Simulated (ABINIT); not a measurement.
# LiF (P6_3mc): G0W0 in ABINIT against the screening cutoff in the self-energy

How does the gap of LiF (P6_3mc) converge in the screening cutoff in the self-energy?

Calculated with ABINIT 10.8.3; LDA and many-body steps on it, plane waves.

Report form: the programs' logs are mostly left out.

### 1. The structure

Symmetry: P6_3mc, No. 186, hexagonal system. Conventional cell: a = 3.061 Å, b = 3.061 Å, c = 4.807 Å, α = 90.00°, β = 90.00°, γ = 120.00°. Nearest to Li lie 4 F at 1.85 to 1.86 Å. Nearest to F lie 4 Li at 1.85 to 1.86 Å. Farther neighbours and most contacts between anions are not listed.

The cell and positions are those that the Materials Project relaxed with its own functionals (PBE, PBE+U or r2SCAN), kept fixed. This is not the form that LiF usually takes at ambient conditions.

### 2. Screening, 3×3×2 mesh, 73 bands, screening to 176.9 eV

This step: ABINIT 10.8.3; RPA screening on LDA, plane waves, norm-conserving pseudopotentials.

The RPA dielectric matrix is built and inverted for each q.

The input, run.abi:

```
acell 3*1.0 Angstrom
rprim 
  3.060939817494 -0.000000000024 0.000000000000
  -1.530469908727 2.650851641417 0.000000000000
  0.000000000000 0.000000000000 4.807324570000
ntypat 2
znucl 3 9
natom 4
typat 1 1 2 2
xred 
  0.333333333333 0.666666666667 0.381154260000
  0.666666666667 0.333333333333 0.881154260000
  0.333333333333 0.666666666667 0.993843740000
  0.666666666667 0.333333333333 0.493843740000
pp_dirpath "pseudos"
pseudos "Li.upf, F.upf"
ecut 36
ngkpt 3 3 2
nshiftk 1
shiftk 0 0 0
kptopt 1
chksymbreak 0
istwfk *1
occopt 1
irdwfk 1
optdriver 3
nband 73
ecuteps 6.5
inclvkb 2
awtr 1
symchi 1
indata_prefix "in"
outdata_prefix "out"
tmpdata_prefix "tmp"
```

Started as:

```
OMP_NUM_THREADS=1 mpirun -n 4 abinit run.abi > log
```

Elapsed: 4.7 s, on 4 MPI ranks of Arm Neoverse V2, shared host; peak memory 0.47 GiB.

This step gave:

* ε∞ with local fields, on this mesh, along the program's q direction: 1.858
* the same without local fields: 1.965
* plasma frequency: 26.59 eV
* plane waves in the screening matrix: 221

Local fields lower ε∞ by 5 %. On a Γ-centred mesh this coarse the value itself is usually too large, while a short band sum pulls it down.

### 3. 0.7 Ha

This step: G0W0 on LDA, plane waves, norm-conserving pseudopotentials.

Edit run.abi of step 2 so:

```diff
@@ -25,8 +25,15 @@
 irdwfk 1
-optdriver 3
+optdriver 4
 nband 73
-ecuteps 6.5
-inclvkb 2
-awtr 1
-symchi 1
+gwcalctyp 0
+ecutsigx 36
+symsigma 1
+nkptgw 1
+kptgw 
+  0.0000000000 0.0000000000 0.0000000000
+bdgw 
+  8 12
+ecuteps 0.7
+irdscr 1
+ppmodel 1
 indata_prefix "in"
```

Elapsed: 1.8 s, on 4 MPI ranks; peak memory 0.09 GiB; 6.8 s of CPU time.

This step gave:

* G0W0 gap on the points computed: 15.12 eV
* starting gap on the mesh: 7.629 eV
* k of the valence top: 0, 0, 0
* k of the conduction bottom: 0, 0, 0
* Z at the valence top: 0.917
* Z at the conduction bottom: 0.92
* least direct G0W0 gap on the computed points: 15.12 eV

### 4. 1.3 Ha

Edit run.abi of step 3 so:

```diff
@@ -35,3 +35,3 @@
   8 12
-ecuteps 0.7
+ecuteps 1.3
 irdscr 1
```

Wall time 1.8 s (4 MPI ranks); peak memory 0.09 GiB; 6.7 s of CPU time.

This step gave:

* G0W0 gap on the points computed: 13.28 eV
* starting gap on the mesh: 7.629 eV
* k of the valence top: 0, 0, 0
* k of the conduction bottom: 0, 0, 0
* Z at the valence top: 0.874
* Z at the conduction bottom: 0.905
* least direct G0W0 gap on the computed points: 13.28 eV

### 5. 2.3 Ha

The self-energy is evaluated for the states that the input lists, and the levels follow from it, in one-shot runs by the linearised quasiparticle equation.

Edit run.abi of step 4 so:

```diff
@@ -35,3 +35,3 @@
   8 12
-ecuteps 1.3
+ecuteps 2.3
 irdscr 1
```

Wall time 1.8 s (4 MPI ranks); peak memory 0.1 GiB.

Numbers from this step:

* G0W0 gap on the points computed: 12.96 eV
* starting gap on the mesh: 7.629 eV
* k of the valence top: 0, 0, 0
* k of the conduction bottom: 0, 0, 0
* least direct G0W0 gap on the computed points: 12.96 eV

The gap on the mesh goes from 7.63 eV to 12.96 eV, a correction of +5.33 eV.

### 6. 3.2 Ha

Edit run.abi of step 5 so:

```diff
@@ -35,3 +35,3 @@
   8 12
-ecuteps 2.3
+ecuteps 3.2
 irdscr 1
```

The job ended after 1.9 s (4 MPI ranks; peak memory 0.1 GiB; 7.2 s of CPU time).

This step gave:

| Property | Result |
| --- | --- |
| G0W0 gap on the points computed | 12.49 eV |
| starting gap on the mesh | 7.629 eV |
| k of the valence top | 0, 0, 0 |
| k of the conduction bottom | 0, 0, 0 |
| least direct G0W0 gap on the computed points | 12.49 eV |

Against the run before, the gap moves by −0.466 eV.

### 7. 4.9 Ha

Edit run.abi of step 6 so:

```diff
@@ -35,3 +35,3 @@
   8 12
-ecuteps 3.2
+ecuteps 4.9
 irdscr 1
```

Wall time 2.2 s (4 MPI ranks); peak memory 0.11 GiB.

This step gave:

```yaml
g0w0_gap_on_the_points_computed: 12.26 eV
starting_gap_on_the_mesh: 7.629 eV
k_of_the_valence_top: 0, 0, 0
k_of_the_conduction_bottom: 0, 0, 0
least_direct_g0w0_gap_on_the_computed_points: 12.26 eV
```

Against the run before, the gap moves by −0.230 eV.

### 8. 6.5 Ha

Edit run.abi of step 7 so:

```diff
@@ -35,3 +35,3 @@
   8 12
-ecuteps 4.9
+ecuteps 6.5
 irdscr 1
```

It took 2.9 s on 4 MPI ranks; peak memory 0.12 GiB; 11 s of CPU time.

Numbers from this step:

* G0W0 gap on the points computed: 12.18 eV
* starting gap on the mesh: 7.629 eV
* k of the valence top: 0, 0, 0
* k of the conduction bottom: 0, 0, 0
* least direct G0W0 gap on the computed points: 12.18 eV

Against the run before, the gap moves by −0.088 eV.

### 9. The runs together

Times are wall times on 4 MPI ranks of Arm Neoverse V2, shared host, good to a factor of about two. A run's time includes the screening step that it read.

```csv
run,mesh,bands,screening cutoff (eV),DFT gap (eV),gap on the mesh (eV),direct (eV),ε∞ used,time
0.7 Ha,3×3×2,73,19,7.629,15.120,15.120,1.86,6.5 s
1.3 Ha,3×3×2,73,35.4,7.629,13.284,13.284,1.86,6.5 s
2.3 Ha,3×3×2,73,62.6,7.629,12.960,12.960,1.86,6.5 s
3.2 Ha,3×3×2,73,87.1,7.629,12.494,12.494,1.86,6.6 s
4.9 Ha,3×3×2,73,133.3,7.629,12.264,12.264,1.86,6.9 s
6.5 Ha,3×3×2,73,176.9,7.629,12.176,12.176,1.86,7.6 s
```

### 10. Outcome

```yaml
0p7_ha: 15.120 eV
1p3_ha: 13.284 eV
2p3_ha: 12.960 eV
3p2_ha: 12.494 eV
4p9_ha: 12.264 eV
6p5_ha: 12.176 eV
known_limits: not at the basis limit; coarse k mesh
```

What this shows: The setting moved: screening cutoff in the self-energy. From 0.7 Ha to 6.5 Ha the gap moves by −2.94 eV. The last step still moves it by −0.088 eV. Bands and screening cutoff are coupled, so a series along one setting does not show full convergence. Bands and cutoff are finite, so the gap is not at the basis limit. The miss can reach some tenths of an eV and take either sign; the mesh is an error of its own. In the G0W0 runs levels were corrected at 1 k point alone, so a gap called «on the mesh» is the least over those, and an edge elsewhere would be missed. The 3×3×2 mesh is coarse for this cell, which bears on the long-range parts of exchange and screening.

[Paths, hosts, dates, memory and timing lines, banners, echoed tables and standing remarks are left out of the program output.]

[Logs are printed without paths, hosts, clocks, repeated set-up lines and the standing remarks that a program may print on its own settings, such as how far it seeks lower states.]

[Runs of the session that timed out or met a known fault of the program may be left out.]

[Hosts, paths, dates, database ids (printed as entryN), source tags and the programs' standing remarks are cut or masked in the printed files.]

[G0W0 gaps are taken among the corrected bands and points alone; a level outside them can change the order at an edge.]

[Where the unnamed code stands beside ABINIT at settings called matched, ABINIT's density can come from a denser mesh and the files from another edition; pairs whose starting gaps differed by over 0.03 eV were left out, so agreement reads better than it is.]
